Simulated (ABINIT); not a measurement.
# How the form of the self-energy moves the gap of NaCoO2 (R-3m)

Wanted: the gap of NaCoO2 (R-3m) under several approximations, with cost.

Calculated with ABINIT 10.8.3; PBEsol and many-body steps on it, plane waves.

## (1) Starting point

Symmetry: R-3m, No. 166, trigonal system. The conventional cell has a = 2.881 Å, b = 2.881 Å, c = 15.440 Å, α = 90.00°, β = 90.00°, γ = 120.00°. Nearest to Na lie 6 O at 2.30 Å. Co has 6 O at 1.93 Å nearest. Nearest to O lie 3 Co at 1.93 Å and 3 Na at 2.30 Å. Farther neighbours and most contacts between anions are not listed.

The cell and positions are those that the Materials Project relaxed with its own functionals (PBE, PBE+U or r2SCAN), kept fixed.

## (2) Empty states on the mesh, 4×4×4 mesh, 85 bands

This step: ABINIT 10.8.3; DFT, PBEsol, plane waves, norm-conserving pseudopotentials.

The sums over transitions need many empty states on a uniform mesh; this step solves for them.

Input file run.abi:

```
acell 3*1.0 Angstrom
rprim 
  1.440684582185 0.831779631315 5.146655142004
  -1.440684582185 0.831779631315 5.146655142004
  0.000000000000 -1.663559262711 5.146655141991
ntypat 3
znucl 11 27 8
natom 4
typat 1 2 3 3
xred 
  0.000000000000 0.000000000000 0.000000000000
  0.500000000000 0.500000000000 0.500000000000
  0.230592940000 0.230592940000 0.230592940000
  0.769407060000 0.769407060000 0.769407060000
pp_dirpath "pseudos"
pseudos "Na.upf, Co.upf, O.upf"
ecut 42
ngkpt 4 4 4
nshiftk 1
shiftk 0 0 0
kptopt 1
chksymbreak 0
iscf -2
irdden 1
istwfk *1
nband 85
nbdbuf 6
tolwfr 1e-09
nstep 60
prtvol 0
indata_prefix "in"
outdata_prefix "out"
tmpdata_prefix "tmp"
```

On the command line:

```bash
$ OMP_NUM_THREADS=1 mpirun -n 4 abinit run.abi > log
```

Numbers of over 12 decimals in the logs are rounded to 6 here.

The log of the run:

```text
.Version 10.8.3 of ABINIT. v10.8.2 released Aug 2026.

 Symmetries : space group R-3 m (#166); Bravais hR (rhombohedral)
[... echo of the input left out ...]
== DATASET  1 ==================================================================
-   mpi_nproc: 4, omp_nthreads: 1 (-1 if OMP is not activated)

--- !DatasetInfo
iteration_state: {dtset: 1, }
dimensions: {natom: 4, nkpt: 13, mband: 85, nsppol: 1, nspinor: 1, nspden: 1, mpw: 3268, }
cutoff_energies: {ecut:  42.0, pawecutdg:  -1.0, }
[...]
2.51545    2.52455    2.52455    2.62256    2.62256    2.64373    2.68027    2.68228
   2.79848    2.79848    2.81578    2.82366    2.82366    2.98143    2.98308    2.98308
   3.01176    3.06419    3.06422    3.10109    3.10190
 prteigrs : prtvol=0 or 1, do not print more k-points.

== END DATASET(S) ==============================================================
================================================================================

 -outvars: echo values of variables after computation  --------
            nband          85
             nkpt          13
          spgroup         166
 [... the other variables as echoed above ...]

 Calculation completed.
```

Run time: 22 s. Hardware: 4 MPI ranks of AMD EPYC 9R45, shared host; peak memory 0.42 GiB.

Numbers from this step:

```yaml
gap: 0.7864 eV
k_of_the_valence_top: 0.5, 0.25, 0.25
k_of_the_conduction_bottom: 0.5, 0.25, 0.25
least_direct_gap: 0.7864 eV
k_points_computed: 13
lowest_point_of_the_top_converged_band_above_the_valence_top: 68.6756 eV
```

On this mesh the gap is 0.786 eV.

The density comes from a self-consistent run that is not shown.

## (3) Screening, 4×4×4 mesh, 43 bands, screening to 114.3 eV

The RPA dielectric matrix is built and inverted for each q.

This step: RPA screening on PBEsol, plane waves, norm-conserving pseudopotentials.

Edit run.abi of step 2 so:

```diff
@@ -22,10 +22,11 @@
 chksymbreak 0
-iscf -2
-irdden 1
 istwfk *1
-nband 85
-nbdbuf 6
-tolwfr 1e-09
-nstep 60
-prtvol 0
+occopt 1
+irdwfk 1
+optdriver 3
+nband 43
+ecuteps 4.2
+inclvkb 2
+awtr 1
+symchi 1
 indata_prefix "in"
```

The log of the run:

```text
.Version 10.8.3 of ABINIT. v10.8.2 released Aug 2026.

 Symmetries : space group R-3 m (#166); Bravais hR (rhombohedral)
[... echo of the input left out ...]
== DATASET  1 ==================================================================
-   mpi_nproc: 4, omp_nthreads: 1 (-1 if OMP is not activated)

--- !DatasetInfo
iteration_state: {dtset: 1, }
dimensions: {natom: 4, nkpt: 13, mband: 43, nsppol: 1, nspinor: 1, nspden: 1, mpw: 3268, }
cutoff_energies: {ecut:  42.0, pawecutdg:  -1.0, }
electrons: {nelect:   3.80000000E+01, charge:   0.00000000E+00, occopt:   1.00000000E+00, tsmear:   1.00000000E-02, }

 SCREENING: Calculation of the susceptibility and dielectric matrices

 Based on a program developped by R.W. Godby, V. Olevano, G. Onida, and L. Reining.
 Incorporated in ABINIT by V. Olevano, G.-M. Rignanese, and M. Torrent.
.Using double precision arithmetic ; gwpc =  8

[... cell and pseudopotentials left out ...]
--------------------------------------------------------------------------------

 ==== K-mesh for the wavefunctions ====
 Number of points in the irreducible wedge :    13
[... list of points left out ...]
 Together with 12 symmetry operations and time-reversal symmetry
 yields    64 points in the full Brillouin Zone.

 ==== Q-mesh for the screening function ====
 Number of points in the irreducible wedge :    13
[... list of points left out ...]
 Together with 12 symmetry operations and time-reversal symmetry
 yields    64 points in the full Brillouin Zone.

 setmesh: FFT mesh size selected  =    40x   40x   40
          total number of points  =        64000

 vcoul_init : cutoff-mode = AUXILIARY_FUNCTION
 q-points for optical limit:   1
     1)      0.000010    0.000020    0.000030

- screening: taking advantage of time-reversal symmetry
- Maximum band index for partially occupied states nbvw = 19
- Remaining bands to be divided among processors   nbcw = 24
- Number of bands treated by each node ~6

 Number of electrons calculated from density =   38.0000; Expected =   38.0000
 average of density, n =  0.152172
 r_s =    1.1620
 omega_plasma =   37.6290 [eV]

 calculating chi0 at frequencies [eV] :
  1    0.000000E+00    0.000000E+00
  2    0.000000E+00    3.762897E+01

--------------------------------------------------------------------------------
  q-point number  1        q = ( 0.000000, 0.000000, 0.000000) [r.l.u.]
--------------------------------------------------------------------------------
[... chi0 elements left out ...]
 For q-point:  0.000010 0.000020 0.000030
  dielectric constant =  10.2431
  dielectric constant without local fields =  11.1464

  Average fulfillment of the sum rule on Im[epsilon] for q-point    1 :     25.55  [%]
[... wings left out ...]
  q-point number  2        q = ( 0.250000, 0.000000, 0.000000) [r.l.u.]
--------------------------------------------------------------------------------
[... chi0 elements left out ...]
  Average fulfillment of the sum rule on Im[epsilon] for q-point    2 :     34.35  [%]

 [... 11 further q-points ...]
```

Wall time 26 s (4 MPI ranks); peak memory 1.8 GiB; 1.7 min of CPU time.

This step gave:

```yaml
eps_infinity_with_local_fields_on_this_mesh_along_the_program_s_q_direction: 10.24
the_same_without_local_fields: 11.15
plasma_frequency: 37.63 eV
plane_waves_in_the_screening_matrix: 111
```

Local fields lower ε∞ by 8 %.

## (4) G0W0, Godby-Needs plasmon pole

The self-energy is evaluated for the states that the input lists, and the levels follow from it, in one-shot runs by the linearised quasiparticle equation.

This step: G0W0 on PBEsol, plane waves, norm-conserving pseudopotentials.

Edit run.abi of step 3 so:

```diff
@@ -25,8 +25,17 @@
 irdwfk 1
-optdriver 3
+optdriver 4
 nband 43
+gwcalctyp 0
+ecutsigx 42
+symsigma 1
+nkptgw 2
+kptgw 
+  0.5000000000 0.2500000000 0.2500000000
+  0.0000000000 0.0000000000 0.0000000000
+bdgw 
+  18 21
+  17 21
 ecuteps 4.2
-inclvkb 2
-awtr 1
-symchi 1
+irdscr 1
+ppmodel 1
 indata_prefix "in"
```

The log of the run:

```text
.Version 10.8.3 of ABINIT. v10.8.2 released Aug 2026.

 Symmetries : space group R-3 m (#166); Bravais hR (rhombohedral)
[... echo of the input left out ...]
== DATASET  1 ==================================================================
-   mpi_nproc: 4, omp_nthreads: 1 (-1 if OMP is not activated)

--- !DatasetInfo
iteration_state: {dtset: 1, }
dimensions: {natom: 4, nkpt: 13, mband: 43, nsppol: 1, nspinor: 1, nspden: 1, mpw: 3268, }
cutoff_energies: {ecut:  42.0, pawecutdg:  -1.0, }
electrons: {nelect:   3.80000000E+01, charge:   0.00000000E+00, occopt:   1.00000000E+00, tsmear:   1.00000000E-02, }

 SIGMA: Calculation of the GW corrections

 Based on a program developped by R.W. Godby, V. Olevano, G. Onida, and L. Reining.
 Incorporated in ABINIT by V. Olevano, G.-M. Rignanese, and M. Torrent.
.Using double precision arithmetic ; gwpc =  8

[... cell and pseudopotentials left out ...]
--------------------------------------------------------------------------------

 ==== K-mesh for the wavefunctions ====
 Number of points in the irreducible wedge :    13
[... list of points left out ...]
 Together with 12 symmetry operations and time-reversal symmetry
 yields    64 points in the full Brillouin Zone.

 ==== Q-mesh for screening function ====
 Number of points in the irreducible wedge :    13
[... list of points left out ...]
 Together with 12 symmetry operations and time-reversal symmetry
 yields    64 points in the full Brillouin Zone.

 vcoul_init : cutoff-mode = AUXILIARY_FUNCTION
 q-points for optical limit:   1
     1)      0.000010    0.000020    0.000030
 setmesh: FFT mesh size selected  =    60x   60x   60
          total number of points  =       216000

 Number of electrons calculated from density =   38.0000; Expected =   38.0000
 average of density, n =  0.152172
 r_s =    1.1620
 omega_plasma =   37.6290 [eV]

 === KS Band Gaps ===
  >>>> For spin  1
   Minimum direct gap =   0.7864 [eV], located at k-point      :   0.5000  0.2500  0.2500
   Fundamental gap    =   0.7864 [eV], Top of valence bands at :   0.5000  0.2500  0.2500
                                       Bottom of conduction at :   0.5000  0.2500  0.2500
 SIGMA fundamental parameters:
 PLASMON POLE MODEL  1
 number of plane-waves for SigmaX                 3179
 number of plane-waves for SigmaC and W            111
 number of plane-waves for wavefunctions          3179
 number of bands                                    43
 number of independent spin polarizations            1
 number of spinorial components                      1
 number of k-points in IBZ                          13
 number of q-points in IBZ                          13
 number of symmetry operations                      12
 number of k-points in BZ                           64
 number of q-points in BZ                           64
 number of frequencies for dSigma/dE                 9
 frequency step for dSigma/dE [eV]                0.25
 number of omega for Sigma on real axis              0
 max omega for Sigma on real axis  [eV]           0.00
 zcut for avoiding poles [eV]                     0.10

 EPSILON^-1 parameters (SCR file):
 dimension of the eps^-1 matrix on file            111
 dimension of the eps^-1 matrix used               111
 number of plane-waves for wavefunctions          3179
 number of bands                                    43
 number of q-points in IBZ                          13
 number of frequencies                               2
 number of real frequencies                          1
 number of imag frequencies                          1

 matrix elements of self-energy operator (all in [eV])

 Perturbative Calculation

--- !SelfEnergy_ee
iteration_state: {dtset: 1, }
kpoint     : [   0.500,    0.250,    0.250, ]
spin       : 1
KS_gap     :    0.786
QP_gap     :    1.722
Delta_QP_KS:    0.935
data: !SigmaeeData |
     Band     E0 <VxcDFT>   SigX SigC(E0)      Z dSigC/dE  Sig(E)    E-E0       E
       18   6.300 -28.470 -36.162   8.438   0.703  -0.422 -27.945   0.525   6.825
       19   6.741 -28.432 -35.734   8.082   0.709  -0.409 -27.878   0.554   7.295
       20   7.528 -26.524 -20.410  -4.074   0.730  -0.370 -25.035   1.489   9.017
       21   8.401 -27.248 -20.860  -4.177   0.722  -0.385 -25.652   1.596   9.997

--- !SelfEnergy_ee
iteration_state: {dtset: 1, }
kpoint     : [   0.000,    0.000,    0.000, ]
spin       : 1
KS_gap     :    2.045
QP_gap     :    3.108
Delta_QP_KS:    1.063
data: !SigmaeeData |
     Band     E0 <VxcDFT>   SigX SigC(E0)      Z dSigC/dE  Sig(E)    E-E0       E
       17   5.588 -28.629 -36.042   8.265   0.699  -0.432 -28.033   0.596   6.183
       18   5.588 -28.629 -36.042   8.265   0.699  -0.432 -28.033   0.596   6.183
       19   6.561 -27.831 -35.332   8.219   0.711  -0.406 -27.321   0.511   7.072
       20   8.605 -27.282 -21.540  -3.568   0.724  -0.381 -25.708   1.574  10.179
       21   8.605 -27.282 -21.540  -3.568   0.724  -0.381 -25.708   1.574  10.179

== END DATASET(S) ==============================================================
================================================================================

 -outvars: echo values of variables after computation  --------
           etotal      0.0000000000E+00
            nband          43
             nkpt          13
          spgroup         166
 [... the other variables as echoed above ...]

 Calculation completed.
```

Wall time 5.5 s (4 MPI ranks); peak memory 1.6 GiB; 21 s of CPU time.

This step gave:

- G0W0 gap on the points computed: 1.722 eV
- starting gap on the mesh: 0.7864 eV
- k of the valence top: 0.5, 0.25, 0.25
- k of the conduction bottom: 0.5, 0.25, 0.25
- Z at the valence top: 0.709
- Z at the conduction bottom: 0.73
- least direct G0W0 gap on the computed points: 1.722 eV

The gap on the mesh goes from 0.79 eV to 1.72 eV, a correction of +0.94 eV.

## (5) G0W0, von der Linden-Horsch plasmon pole

Edit run.abi of step 4 so:

```diff
@@ -39,3 +39,3 @@
 irdscr 1
-ppmodel 1
+ppmodel 3
 indata_prefix "in"
```

The log of the run:

```text
.Version 10.8.3 of ABINIT. v10.8.2 released Aug 2026.

 Symmetries : space group R-3 m (#166); Bravais hR (rhombohedral)
[... echo of the input left out ...]
== DATASET  1 ==================================================================
-   mpi_nproc: 4, omp_nthreads: 1 (-1 if OMP is not activated)

--- !DatasetInfo
iteration_state: {dtset: 1, }
dimensions: {natom: 4, nkpt: 13, mband: 43, nsppol: 1, nspinor: 1, nspden: 1, mpw: 3268, }
cutoff_energies: {ecut:  42.0, pawecutdg:  -1.0, }
electrons: {nelect:   3.80000000E+01, charge:   0.00000000E+00, occopt:   1.00000000E+00, tsmear:   1.00000000E-02, }

 SIGMA: Calculation of the GW corrections

 Based on a program developped by R.W. Godby, V. Olevano, G. Onida, and L. Reining.
 Incorporated in ABINIT by V. Olevano, G.-M. Rignanese, and M. Torrent.
.Using double precision arithmetic ; gwpc =  8

[... cell and pseudopotentials left out ...]
--------------------------------------------------------------------------------

 ==== K-mesh for the wavefunctions ====
 Number of points in the irreducible wedge :    13
[... list of points left out ...]
 Together with 12 symmetry operations and time-reversal symmetry
 yields    64 points in the full Brillouin Zone.

 ==== Q-mesh for screening function ====
 Number of points in the irreducible wedge :    13
[... list of points left out ...]
 Together with 12 symmetry operations and time-reversal symmetry
 yields    64 points in the full Brillouin Zone.

 vcoul_init : cutoff-mode = AUXILIARY_FUNCTION
 q-points for optical limit:   1
     1)      0.000010    0.000020    0.000030
 setmesh: FFT mesh size selected  =    60x   60x   60
          total number of points  =       216000

 Number of electrons calculated from density =   38.0000; Expected =   38.0000
[...]
number of omega for Sigma on real axis              0
 max omega for Sigma on real axis  [eV]           0.00
 zcut for avoiding poles [eV]                     0.10

 EPSILON^-1 parameters (SCR file):
 dimension of the eps^-1 matrix on file            111
 dimension of the eps^-1 matrix used               111
 number of plane-waves for wavefunctions          3179
 number of bands                                    43
 number of q-points in IBZ                          13
 number of frequencies                               2
 number of real frequencies                          1
 number of imag frequencies                          1

 matrix elements of self-energy operator (all in [eV])

 Perturbative Calculation

--- !SelfEnergy_ee
iteration_state: {dtset: 1, }
kpoint     : [   0.500,    0.250,    0.250, ]
spin       : 1
KS_gap     :    0.786
QP_gap     :    1.888
Delta_QP_KS:    1.102
data: !SigmaeeData |
     Band     E0 <VxcDFT>   SigX SigC(E0)      Z dSigC/dE  Sig(E)    E-E0       E
       18   6.300 -28.470 -36.162   8.513   0.840  -0.191 -27.781   0.689   6.990
       19   6.741 -28.432 -35.734   8.203   0.840  -0.191 -27.675   0.757   7.499
       20   7.528 -26.524 -20.410  -3.924   0.849  -0.178 -24.665   1.859   9.387
[...]
--- !SelfEnergy_ee
iteration_state: {dtset: 1, }
kpoint     : [   0.000,    0.000,    0.000, ]
spin       : 1
KS_gap     :    2.045
QP_gap     :    3.492
Delta_QP_KS:    1.447
data: !SigmaeeData |
     Band     E0 <VxcDFT>   SigX SigC(E0)      Z dSigC/dE  Sig(E)    E-E0       E
[...]
20   8.605 -27.282 -21.540  -3.247   0.841  -0.189 -25.184   2.098  10.703
       21   8.605 -27.282 -21.540  -3.247   0.841  -0.189 -25.184   2.098  10.703

== END DATASET(S) ==============================================================
================================================================================

 -outvars: echo values of variables after computation  --------
           etotal      0.0000000000E+00
            nband          43
             nkpt          13
          spgroup         166
 [... the other variables as echoed above ...]

 Calculation completed.
```

It took 5 s on 4 MPI ranks; peak memory 1.6 GiB.

This step gave:

* G0W0 gap on the points computed: 1.888 eV
* starting gap on the mesh: 0.7864 eV
* k of the valence top: 0.5, 0.25, 0.25
* k of the conduction bottom: 0.5, 0.25, 0.25
* Z at the valence top: 0.84
* Z at the conduction bottom: 0.849
* least direct G0W0 gap on the computed points: 1.888 eV

Against G0W0 in ABINIT (4×4×4 mesh, 43 bands, screening to 114.3 eV, Godby-Needs plasmon pole), the gap moves by +0.166 eV.

(Continued in part 2 of 2.)

[Paths, hosts, dates, memory and timing lines, banners, echoed tables and standing remarks are left out of the program output.]

[Logs are printed without paths, hosts, clocks, repeated set-up lines and the standing remarks that a program may print on its own settings, such as how far it seeks lower states.]

[Runs of the session that timed out or met a known fault of the program may be left out.]

[Hosts, paths, dates, database ids (printed as entryN), source tags and the programs' standing remarks are cut or masked in the printed files.]

[G0W0 gaps are taken among the corrected bands and points alone; a level outside them can change the order at an edge.]

[Where the unnamed code stands beside ABINIT at settings called matched, ABINIT's density can come from a denser mesh and the files from another edition; pairs whose starting gaps differed by over 0.03 eV were left out, so agreement reads better than it is.]
